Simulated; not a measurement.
# GdAl: which magnetic order is lowest

Wanted: the moments of GdAl and the energy of each order that was tried.

Program: an electronic-structure code. Level of theory: LDA with U = 4.8 eV on Gd f; plane-wave spin-polarised DFT, collinear, default PAW files, self-consistent single point. Results are calculated unless marked as measured.

## Step 1: The starting structure

The structure is orthorhombic, space group Cmcm (No. 63). Conventional cell: a = 9.170 Å, b = 7.479 Å, c = 5.590 Å, α = 90.00°, β = 90.00°, γ = 90.00°. Gd has 8 Al at 3.08 to 3.41 Å and 3 Gd at 3.37 to 3.39 Å nearest. Nearest to Al lie 4 Al at 2.70 to 2.80 Å and 8 Gd at 3.40 to 3.41 Å. Nearest to Al lie 2 Al at 2.70 Å and 8 Gd at 3.08 to 3.28 Å. Farther neighbours are not listed.

## Step 2: Run 1 (ferro ++++)

The first start has every moment pointing the same way.

input.yaml reads:

```yaml
crystal:
  lattice:
    - [4.584764135, -3.73941371, 0.0]
    - [4.584764135, 3.73941371, 0.0]
    - [0.0, 0.0, 5.59013318]
  atoms:
    - { symbol: Gd, position: [0.66209236, 0.96776268, 0.75], spin: 7.0 }
    - { symbol: Gd, position: [0.96776268, 0.66209236, 0.25], spin: 7.0 }
    - { symbol: Gd, position: [0.33790764, 0.03223732, 0.25], spin: 7.0 }
    - { symbol: Gd, position: [0.03223732, 0.33790764, 0.75], spin: 7.0 }
    - { symbol: Al, position: [0.5, 0.5, 0.0] }
    - { symbol: Al, position: [0.5, 0.5, 0.5] }
    - { symbol: Al, position: [0.19089089, 0.80910911, 0.75] }
    - { symbol: Al, position: [0.80910911, 0.19089089, 0.25] }
magnetization:
  spin_polarized: true
kpoints:
  mp_grid: { grid: [6, 6, 6] }
hamiltonian:
  xc: lda
  hubbard:
    sites: [{ species: Gd, l: f, u_eff: 4.8 }]
    projectors: ortho-atomic
scf:
  occupations: { method: fermi_dirac, width: 0.1 }
  lower_state_search: "off"
checkpoint:
  write: ground.run
  compress: false
  write_wavefunctions: false
  write_every: 100000
output:
  write_density: true
  write_potential: true
  elf: true
  volumetric_format: npy
```

Command:

```
$ dft run input.yaml --threads 4 --pin off --max-ram 8192MiB --backend cpu --events-out ev --progress --plain --runs-dir out
```

Numbers of over 12 decimals in the logs are rounded to 6 here.

The log of the run:

```text
Engine: dft, aarch64-unknown-linux-gnu
Pseudopotentials: kind: paw
Pseudopotential: Gd, paw, valence charge 18, recommended cutoff 420 eV (normal), Gd.paw
Pseudopotential: Al, paw, valence charge 3, recommended cutoff 420 eV (normal), Al.paw
Functional definition: SPW92
  exchange = slater_x
  correlation = pw_c
Crystal: 8 atoms, lattice volume = 191.678 Å³
Basis set: ecut = 420 eV, 3769 PW (Γ)
Bands: 68, of which v1, the nominal top of the filled ones, is band 42 counted from 1 (41 counted from 0)
Symmetry: 8 space group operations
Space group: Cmcm (ITA 63), of the structure as read, at distance tolerance 5.8e-5 Å
Magnetic group: BNS 63.457 (UNI 555), of the structure as read, at distance tolerance 5.8e-5 Å
k-points: 52 of 216
Non-local potential: Gd, projectors of the file, l = 0: 3, l = 1: 2, l = 2: 2, l = 3: 3
Non-local potential: Al, projectors of the file, l = 0: 2, l = 1: 2, l = 2: 1
PAW form: soft (Blöchl's): semilocal exchange-correlation on the pseudo side does not see the compensation charge
PAW frozen core: Gd, regenerated for the run's functional, and the local potential with it (the file was generated under x = pbe(κ = 0.804, μ = 0.219515), c = pbe(β = 0.066725))
PAW frozen core: Al, regenerated for the run's functional, and the local potential with it (the file was generated under x = pbe(κ = 0.804, μ = 0.219515), c = pbe(β = 0.066725))
PAW one-centre angular grid: Gd, 590 points (default); XC on 64 Gauss nodes
PAW one-centre angular grid: Al, 110 points (default); XC on 64 Gauss nodes
Initial density: superposition of atomic densities (chi_scale 0.1, normalization cell)
Starting moments: Σ|m| = 28 μB on 4 of 8 sites
Initial wavefunctions: pseudopotential atomic-orbital guess
Functional: x = slater, c = lda
SCF iter   1: F=—  HF=-38553.214231 eV  |F-HF|=—  |Δ(HF+E_count)|=         —  Δρ=2.49e-1 (↑1.95e-1 ↓2.49e-1)  dr2=7.14e0  dr2_m=8.66e1  M=31.014 μB ∫|m|=31.101 μB  β_m=1.00  ethr=3.10e-3  ⟨swp⟩=6.9  Hψ=28475  notcnv=0  defer=1
preconditioner: auto → Kerker (q_TF=auto, 2.378 Å⁻¹)  [metal: Δε(μ)=0.007 eV  Ē_g=11.779 eV  σ=0.100 eV  W_gap=0.02  n_scr=36 (ndim 8)  ℏωp=23.4 eV  f_vac=0.000  D(μ)=6.58/eV (n_scr^D=52)]
spin=Collinear: Kerker preconditioning applied to the charge; magnetization (m = ρ↑ − ρ↓) channel mixes plain (no charge-response kernel on spin).
SCF iter   2: F=—  HF=-38537.586334 eV  |F-HF|=—  |Δ(HF+E_count)|=    1.56e1  Δρ=3.31e-2 (↑1.03e-2 ↓3.31e-2)  dr2=2.85e0  dr2_m=5.16e-1  M=30.203 μB ∫|m|=30.386 μB  β_m=0.30  ethr=3.10e-3  ⟨swp⟩=3.0  Hψ=16943  notcnv=0  defer=371
SCF iter   3: F=—  HF=-38551.046707 eV  |F-HF|=—  |Δ(HF+E_count)|=    1.35e1  Δρ=1.63e-2 (↑1.49e-2 ↓1.63e-2)  dr2=2.03e-1  dr2_m=3.91e-1  M=30.268 μB ∫|m|=30.426 μB  β_m=1.00  ethr=3.10e-3  ⟨swp⟩=3.6  Hψ=16238  notcnv=0  defer=279
SCF iter   4: F=—  HF=-38555.376600 eV  |F-HF|=—  |Δ(HF+E_count)|=    4.33e0  Δρ=2.19e-3 (↑2.00e-3 ↓2.19e-3)  dr2=3.75e-2  dr2_m=1.02e-3  M=30.025 μB ∫|m|=30.184 μB  β_m=0.30  ethr=2.42e-4  ⟨swp⟩=3.2  Hψ=16731  notcnv=0  defer=242
SCF iter   5: F=—  HF=-38558.563909 eV  |F-HF|=—  |Δ(HF+E_count)|=    3.19e0  Δρ=2.35e-3 (↑2.35e-3 ↓2.27e-3)  dr2=1.99e-2  dr2_m=3.62e-3  M=30.022 μB ∫|m|=30.173 μB  β_m=0.30  ethr=4.47e-5  ⟨swp⟩=3.0  Hψ=15699  notcnv=0  defer=121
SCF iter   6: F=—  HF=-38560.042012 eV  |F-HF|=—  |Δ(HF+E_count)|=    1.48e0  Δρ=1.77e-3 (↑1.65e-3 ↓1.77e-3)  dr2=4.97e-3  dr2_m=3.31e-3  M=29.948 μB ∫|m|=30.100 μB  β_m=0.30  ethr=2.37e-5  ⟨swp⟩=2.0  Hψ=13640  notcnv=0  defer=117
Mixer restart at iter 6: flushing history
spin-set hold released at iteration 6 (site moments contracting): the magnetisation degrees of freedom join the quasi-Newton model from the next iteration; the mixer history was flushed
SCF iter   7: F=—  HF=-38560.782106 eV  |F-HF|=—  |Δ(HF+E_count)|=   7.40e-1  Δρ=1.75e-3 (↑1.31e-3 ↓1.75e-3)  dr2=3.41e-3  dr2_m=2.97e-3  M=29.914 μB ∫|m|=30.065 μB  β_m=0.65  ethr=5.91e-6  ⟨swp⟩=2.0  Hψ=13297  notcnv=0  defer=117
SCF iter   8: F=—  HF=-38561.518802 eV  |F-HF|=—  |Δ(HF+E_count)|=   7.37e-1  Δρ=1.09e-3 (↑1.09e-3 ↓4.39e-4)  dr2=1.10e-3  dr2_m=9.80e-4  M=29.815 μB ∫|m|=29.965 μB  β_m=0.68  ethr=4.06e-6  ⟨swp⟩=2.8  Hψ=16330  notcnv=0  defer=113
SCF iter   9: F=—  HF=-38561.518708 eV  |F-HF|=—  |Δ(HF+E_count)|=   9.43e-5  Δρ=2.31e-4 (↑1.64e-4 ↓2.31e-4)  dr2=5.38e-5  dr2_m=6.15e-5  M=29.814 μB ∫|m|=29.964 μB  β_m=0.71  ethr=1.31e-6  ⟨swp⟩=2.1  Hψ=13174  notcnv=0  defer=110
SCF iter  10: F=—  HF=-38561.518695 eV  |F-HF|=—  |Δ(HF+E_count)|=   1.32e-5  Δρ=1.68e-4 (↑1.68e-4 ↓6.29e-5)  dr2=6.28e-5  dr2_m=1.65e-5  M=29.810 μB ∫|m|=29.959 μB  β_m=0.74  ethr=6.41e-8  ⟨swp⟩=2.0  Hψ=11531  notcnv=0  defer=110
SCF iter  11: F=—  HF=-38561.518687 eV  |F-HF|=—  |Δ(HF+E_count)|=   7.54e-6  Δρ=6.27e-5 (↑6.27e-5 ↓2.79e-5)  dr2=9.83e-6  dr2_m=2.55e-6  M=29.808 μB ∫|m|=29.958 μB  β_m=0.84  ethr=6.41e-8  ⟨swp⟩=2.7  Hψ=11337  notcnv=0  defer=110
SCF iter  12: F=—  HF=-38561.518686 eV  |F-HF|=—  |Δ(HF+E_count)|=   1.57e-6  Δρ=1.25e-5 (↑1.25e-5 ↓7.45e-6)  dr2=4.96e-7  dr2_m=1.16e-7  M=29.808 μB ∫|m|=29.957 μB  β_m=0.92  ethr=1.17e-8  ⟨swp⟩=2.0  Hψ=10509  notcnv=0  defer=110
SCF iter  13: F=-38561.518686 eV  HF=-38561.518686 eV  |F-HF|=3.85e-9  |Δ(HF+E_count)|=   1.11e-7  Δρ=1.72e-6 (↑1.72e-6 ↓1.07e-6)  dr2=1.24e-8  dr2_m=1.37e-9  M=29.808 μB ∫|m|=29.957 μB  ethr=1.19e-10  ⟨swp⟩=7.6  Hψ=28973  notcnv=0
SCF 1 converged in 13 iterations: F = -38561.518686 eV  dr2 = 1.24e-8
  greatest PAW one-centre occupation: 0.998 electrons in one spin orbital (limit 2), on the Gd atom at site 3 (counted from 0), in its partial waves of l = 0
SCF converged after 13 iterations
Magnetization: 29.8080 μB (56.9040 up, 27.0960 down)
Absolute magnetization: 29.9579 μB (∫|ρ↑−ρ↓|, with the PAW one-centre terms)
Spin contamination: 0.0686 ħ² per cell (⟨S²⟩ above its minimum at these occupations)
Per-site moments (μB) at R_I (Å): [(7.199990, 1.270623), (7.199990, 1.270623), (7.199990, 1.270623), (7.199990, 1.270623), (-0.011530, 1.114315), (-0.011530, 1.114315), (-0.017604, 1.114315), (-0.017604, 1.114315)]
Free energy (F): -38561.518686 eV
Harris-Foulkes:  -38561.518686 eV  (|F-HF|=3.85e-9)
Internal energy: -38561.307752 eV  (E = F + TS)
E sigma→0 (E₀):  -38561.413219 eV
Entropy (-TS):   -0.210934 eV (-26.367 meV/atom)
Fermi energy:    10.723841 eV
--- Per-component energies (eV) ---
  E_band       = -234.201413
  E_kinetic    = 1713.180712
  E_local      = -9690.826774  (includes V_loc(G=0)·N_el)
  E_nonlocal   = 1210.282758
  E_hartree    = 4086.411688
  E_xc         = -1085.557159
  E_vxc        = -1130.780691  (∫ρ·V_xc dr)
  E_hubbard    = 0.276669  (on-site DFT+U / exact-exchange correction)
  E_vhub       = -66.780161  (the Hubbard potential's part of the band-sum identity)
  E_paw        = -26748.883112  (= ΣΔE_a)
  E_vpaw       = -442.107402  (= ΣTr[D̂ρ^β])
  E_aug_tail   = -0.000015  (compensation charges beyond the density's cutoff)
  E_ewald      = -8051.531518
  E_core_change = 5.338999  (= ΣΔE_core)
  E_smearing   = -0.210934  (= −TS)
  E_closure    = -0.000000  (closes the sum)
  Σ components = -38561.518686   (vs F -38561.518686, Δ=0.00e0)
--- Band table (eV; the first three rows and the last of 104) ---
  k-point 0 ↑: bands = [... 38 lower, 3.3376, 3.3440, 3.3474, 3.3475, 3.3496, 3.3514, 3.3596, 5.4415, ... 22 higher]
  k-point 1 ↑: bands = [... 38 lower, 3.3346, 3.3384, 3.3422, 3.3451, 3.3457, 3.3564, 3.3623, 5.2843, ... 22 higher]
  k-point 2 ↑: bands = [... 38 lower, 3.3383, 3.3392, 3.3397, 3.3434, 3.3572, 3.3573, 3.4787, 4.7486, ... 22 higher]
  k-point 51 ↓: bands = [... 38 lower, 13.0298, 13.0298, 13.0402, 13.0402, 13.0831, 13.0831, 13.1240, 13.1240, ... 22 higher]
Occupation matrices written to <dir>
```

Elapsed: 43 s, on 4 threads of Arm Neoverse V1, shared host; peak memory 1.4 GiB.

The column dr2 measures how far the density is from self-consistency, as an energy; F and HF (Harris–Foulkes) agree once it is small.

Site moment by atom:

```csv
atom,site moment (μB)
Gd1,7.20
Gd2,7.20
Gd3,7.20
Gd4,7.20
Al5,-0.01
Al6,-0.01
Al7,-0.02
Al8,-0.02
```

The run ends ferromagnetic, with moments up to 7.20 μB.

Spin density in the ab plane of the conventional cell at fractional z = 0.250, with atoms of Gd and Al within 0.2 Å of it.

Values in units of 1e0 e/Å³, 11 rows by 16 columns, each cell a mean:
```
0.0 0.1 0.9 1.2 0.1 0.0 0.0 0.0 0.0 0.0 0.0 0.1 0.8 1.3 0.2 0.0
0.0 0.3 6.8 9.0 0.9 0.0 0.0 0.0 0.0 0.0 0.0 0.3 5.9 9.7 1.1 0.1
0.0 0.1 1.4 1.9 0.2 0.0 0.0 0.0 0.0 0.0 0.0 0.1 1.2 2.0 0.2 0.0
0.0 0.0 0.0 0.0 0.0 0.0 0.0 0.0 0.0 0.0 0.0 0.0 0.0 0.0 0.0 0.0
0.0 0.0 0.0 0.0 0.0 0.0 0.0 0.0 0.0 0.0 0.0 0.0 0.0 0.0 0.0 0.0
0.0 0.0 0.0 0.0 0.1 0.1 0.0 0.0 0.0 0.0 0.1 0.1 0.0 0.0 0.0 0.0
0.0 0.0 0.0 0.2 3.5 5.8 0.6 0.0 0.0 0.2 4.0 5.4 0.5 0.0 0.0 0.0
0.0 0.0 0.0 0.2 4.3 7.0 0.8 0.0 0.0 0.2 4.9 6.5 0.6 0.0 0.0 0.0
0.0 0.0 0.0 0.0 0.1 0.2 0.0 0.0 0.0 0.0 0.2 0.2 0.0 0.0 0.0 0.0
0.0 0.0 0.0 0.0 0.0 0.0 0.0 0.0 0.0 0.0 0.0 0.0 0.0 0.0 0.0 0.0
0.0 0.0 0.0 0.0 0.0 0.0 0.0 0.0 0.0 0.0 0.0 0.0 0.0 0.0 0.0 0.0
```
Columns run along a (9.2 Å), rows up along b (7.5 Å), edges of the conventional cell, whose origin can differ from the input's. Atoms in or near the plane, at fractional coordinates: Gd at (0.31, 0.35), Gd at (0.81, 0.85), Gd at (0.19, 0.85), Gd at (0.69, 0.35), Al at (0.00, 0.19), Al at (0.50, 0.69).

Valence density in the ab plane of the conventional cell at fractional z = 0.250, with atoms of Gd and Al within 0.2 Å of it. It is the smooth field of the valence electrons, not physical close to the nuclei.

Ten steps, logarithmic in the rise over the least value, from '_' (0 e/Å³) to '@' (13 e/Å³), each cell a mean:
```
__..::--++++--::______..........____..--==++==::..__
__..--**%%%%**==..____..........____::++##%%##++::__
__::++%%@@@@%%++::__............__..--##@@@@@@**--..
__..++%%@@@@%%++::..................--##@@@@@@**--__
__..--**%%%%**==....................::++##%%##++::__
____..--++++--::........______........--==++==::..__
______..................______..................____
__________________......____........________________
....______________................________________..
......__________......................__________....
......______..------::....__....::----::..______....
......____::==**##**==..____..--++****++--..____....
......__..--**%%@@%%**--____..==##@@@@##==..____....
..........--##@@@@@@**--..__::++%%@@@@%%++::........
..........--**%%@@%%**::____..==##@@@@##==::........
__........::==******--..______::++****++--........__
____........::----::..________..::----::..........__
____......__________________________________......__
..........______________....________________........
..........____________........______________........
........::....________..........________..::........
```
Columns run along a (9.2 Å), rows up along b (7.5 Å), edges of the conventional cell, whose origin can differ from the input's. Atoms in or near the plane, at fractional coordinates: Gd at (0.31, 0.35), Gd at (0.81, 0.85), Gd at (0.19, 0.85), Gd at (0.69, 0.35), Al at (0.00, 0.19), Al at (0.50, 0.69).

ELF in the ab plane of the conventional cell at fractional z = 0.250, with atoms of Gd and Al within 0.2 Å of it. It is the smooth field of the valence electrons, not physical close to the nuclei.

Values, 11 rows by 16 columns, each cell a mean:
```
0.22 0.31 0.66 0.70 0.38 0.16 0.44 0.60 0.61 0.51 0.23 0.26 0.65 0.70 0.43 0.20
0.14 0.57 0.70 0.62 0.66 0.19 0.42 0.56 0.57 0.49 0.22 0.50 0.72 0.59 0.72 0.20
0.14 0.34 0.71 0.74 0.44 0.31 0.56 0.27 0.20 0.51 0.41 0.32 0.70 0.75 0.48 0.15
0.39 0.21 0.17 0.19 0.24 0.61 0.70 0.18 0.15 0.55 0.70 0.33 0.19 0.19 0.17 0.34
0.64 0.52 0.33 0.21 0.26 0.44 0.62 0.57 0.53 0.64 0.50 0.31 0.21 0.28 0.47 0.62
0.66 0.55 0.30 0.14 0.34 0.40 0.26 0.34 0.40 0.25 0.36 0.39 0.18 0.22 0.49 0.64
0.58 0.48 0.20 0.42 0.76 0.72 0.64 0.19 0.15 0.49 0.75 0.73 0.59 0.17 0.40 0.57
0.44 0.52 0.28 0.45 0.75 0.68 0.67 0.18 0.13 0.52 0.74 0.69 0.61 0.23 0.49 0.48
0.13 0.49 0.57 0.25 0.41 0.47 0.24 0.19 0.23 0.18 0.42 0.47 0.26 0.46 0.62 0.15
0.26 0.66 0.70 0.41 0.19 0.18 0.31 0.51 0.54 0.38 0.20 0.17 0.32 0.63 0.74 0.34
0.59 0.42 0.27 0.19 0.15 0.29 0.52 0.65 0.67 0.57 0.36 0.16 0.17 0.25 0.36 0.55
```
Columns run along a (9.2 Å), rows up along b (7.5 Å), edges of the conventional cell, whose origin can differ from the input's. Atoms in or near the plane, at fractional coordinates: Gd at (0.31, 0.35), Gd at (0.81, 0.85), Gd at (0.19, 0.85), Gd at (0.69, 0.35), Al at (0.00, 0.19), Al at (0.50, 0.69).

## Step 3: Run 2 (antiferro ++−−)

Opposed moments come next; the k mesh has the same density, so that energies compare.

input.yaml, the sections that differ from step 2:

```yaml
crystal:
  lattice:
    - [4.584764135, -3.73941371, 0.0]
    - [4.584764135, 3.73941371, 0.0]
    - [0.0, 0.0, 5.59013318]
  atoms:
    - { symbol: Gd, position: [0.66209236, 0.96776268, 0.75], spin: 7.0 }
    - { symbol: Gd, position: [0.96776268, 0.66209236, 0.25], spin: 7.0 }
    - { symbol: Gd, position: [0.33790764, 0.03223732, 0.25], spin: -7.0 }
    - { symbol: Gd, position: [0.03223732, 0.33790764, 0.75], spin: -7.0 }
    - { symbol: Al, position: [0.5, 0.5, 0.0] }
    - { symbol: Al, position: [0.5, 0.5, 0.5] }
    - { symbol: Al, position: [0.19089089, 0.80910911, 0.75] }
    - { symbol: Al, position: [0.80910911, 0.19089089, 0.25] }
# magnetization, kpoints, hamiltonian, scf, checkpoint: as in step 2
# output: removed
```

The log of the run:

```text
[...]
Crystal: 8 atoms, lattice volume = 191.678 Å³
Basis set: ecut = 420 eV, 3769 PW (Γ)
Bands: 68, of which v1, the nominal top of the filled ones, is band 42 counted from 1 (41 counted from 0)
Symmetry: 4 space group operations
[...]
k-points: 52 of 216 (time reversal used)
[...]
Starting moments: Σ|m| = 28 μB on 4 of 8 sites
Starting magnetic order: antiferromagnet; an inversion exchanges its spin sublattices: spin-degenerate at every k-point
[...]
SCF iter   1: F=—  HF=-38553.650617 eV  |F-HF|=—  |Δ(HF+E_count)|=         —  Δρ=2.24e-1 (↑2.24e-1 ↓2.24e-1)  dr2=7.51e0  dr2_m=8.67e1  M=-0.000 μB ∫|m|=30.250 μB  β_m=1.00  ethr=3.10e-3  ⟨swp⟩=6.1  Hψ=29851  notcnv=0  defer=72
[...]
SCF iter  13: F=-38561.489273 eV  HF=-38561.489273 eV  |F-HF|=1.62e-9  |Δ(HF+E_count)|=  5.89e-10  Δρ=5.22e-7 (↑5.22e-7 ↓5.02e-7)  dr2=3.33e-9  dr2_m=5.27e-11  M=-0.000 μB ∫|m|=29.692 μB  ethr=6.15e-11  ⟨swp⟩=3.0  Hψ=14785  notcnv=0
SCF 1 converged in 13 iterations: F = -38561.489273 eV  dr2 = 3.33e-9
[...]
SCF converged after 13 iterations
Magnetization: -0.0000 μB (42.0000 up, 42.0000 down)
Absolute magnetization: 29.6936 μB (∫|ρ↑−ρ↓|, with the PAW one-centre terms)
[...]
Per-site moments (μB) at R_I (Å): [(7.171690, 1.270623), (7.171690, 1.270623), (-7.171690, 1.270623), (-7.171690, 1.270623), (6.6701910577768246e-9, 1.114315), (6.670190726017173e-9, 1.114315), (7.442722264343444e-9, 1.114315), (7.44272257300728e-9, 1.114315)]
Free energy (F): -38561.489273 eV
[...]
Internal energy: -38561.288318 eV  (E = F + TS)
E sigma→0 (E₀):  -38561.388796 eV
Entropy (-TS):   -0.200955 eV (-25.119 meV/atom)
Fermi energy:    10.745389 eV
[...]
Occupation matrices written to <dir>
```

Wall time 60 s (4 threads); peak memory 1.5 GiB.

Site moment by atom:

```csv
atom,site moment (μB)
Gd1,7.17
Gd2,7.17
Gd3,-7.17
Gd4,-7.17
Al5,0.00
Al6,0.00
Al7,0.00
Al8,0.00
```

The run ends antiferromagnetic, with moments up to 7.17 μB, 3.68 meV an atom above the first run in free energy.

(Part 1 of 2 ends here.)

[Logs and program files are shortened in this print: banners, set-up blocks, solver, clock and traceback lines can be left out without a mark of their own.]

[Logs are printed without paths, hosts, clocks, repeated set-up lines and the standing remarks that a program may print on its own settings, such as how far it seeks lower states.]

[Hosts, paths, dates, database ids (printed as entryN), source tags and the programs' standing remarks are cut or masked in the printed files.]

[Where a cell is said to come from a database of computed structures, the database is the Materials Project.]
